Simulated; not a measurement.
Entries from a set of simulations; values are calculated unless marked as measured.

```cif
data_al
_symmetry_space_group_name_H-M 'Fm-3m'
_symmetry_Int_Tables_number 225
_cell_length_a 3.9778
_cell_length_b 3.9778
_cell_length_c 3.9778
_cell_angle_alpha 90.000
_cell_angle_beta 90.000
_cell_angle_gamma 90.000
_cell_volume 62.94
loop_
_atom_site_label
_atom_site_type_symbol
_atom_site_symmetry_multiplicity
_atom_site_Wyckoff_symbol
_atom_site_fract_x
_atom_site_fract_y
_atom_site_fract_z
_atom_site_occupancy
Al1 Al 4 a 0.00000 0.00000 0.00000 1
_calc_subject 'Lattice dynamics of Al (Fm-3m, 1 atom in the cell)'
_calc_method 'DFT LDA, scalar-relativistic, plane waves, norm-conserving pseudopotentials'
_calc_program 'unnamed code'
_calc_settings 'cutoff 598.65 eV, 20×20×20 k-mesh, 4×4×4 q-mesh, Methfessel-Paxton occupations, smearing width 0.2 eV, PAW set nc'
_calc_cost '1 run, 41 s in all on 4 threads of Arm Neoverse V2, shared host (the runs of this entry)'
_calc_notes 'The program’s warnings: eigensolver not converged. With no gap, or one that is small against the smearing, the frequencies hang on the k mesh and the smearing, most of all near Kohn anomalies. A phonon run warned that its eigensolver left some bands unconverged in a pass. These are harmonic frequencies at zero temperature: anharmonic shifts, linewidths and thermal expansion are left out.'
_calc_space_group_within_0p01_a 'Fm-3m'
_calc_volume_per_atom '15.7 Å³'
_calc_electronic_character 'no gap on this mesh'
_calc_lowest_mode_on_the_q_mesh_acoustic_modes_at_gamma_apart '114 cm⁻¹'
_calc_highest_frequency_on_the_path_or_at_a_solved_wavevector '332 cm⁻¹'
_calc_zero_point_energy_per_atom '39.8 meV'
_calc_heat_capacity_at_300_k '22.7 J/(mol atoms K)'
_calc_vibrational_entropy_at_300_k '26.7 J/(mol atoms K)'
_calc_debye_temperature_second_moment '415 K'
_calc_imaginary_modes_on_the_4x4x4_q_mesh 'none'
```

[Logs are printed without paths, hosts, clocks, repeated set-up lines and the standing remarks that a program may print on its own settings, such as how far it seeks lower states.]

[Hosts, paths, dates, database ids (printed as entryN), source tags and the programs' standing remarks are cut or masked in the printed files.]
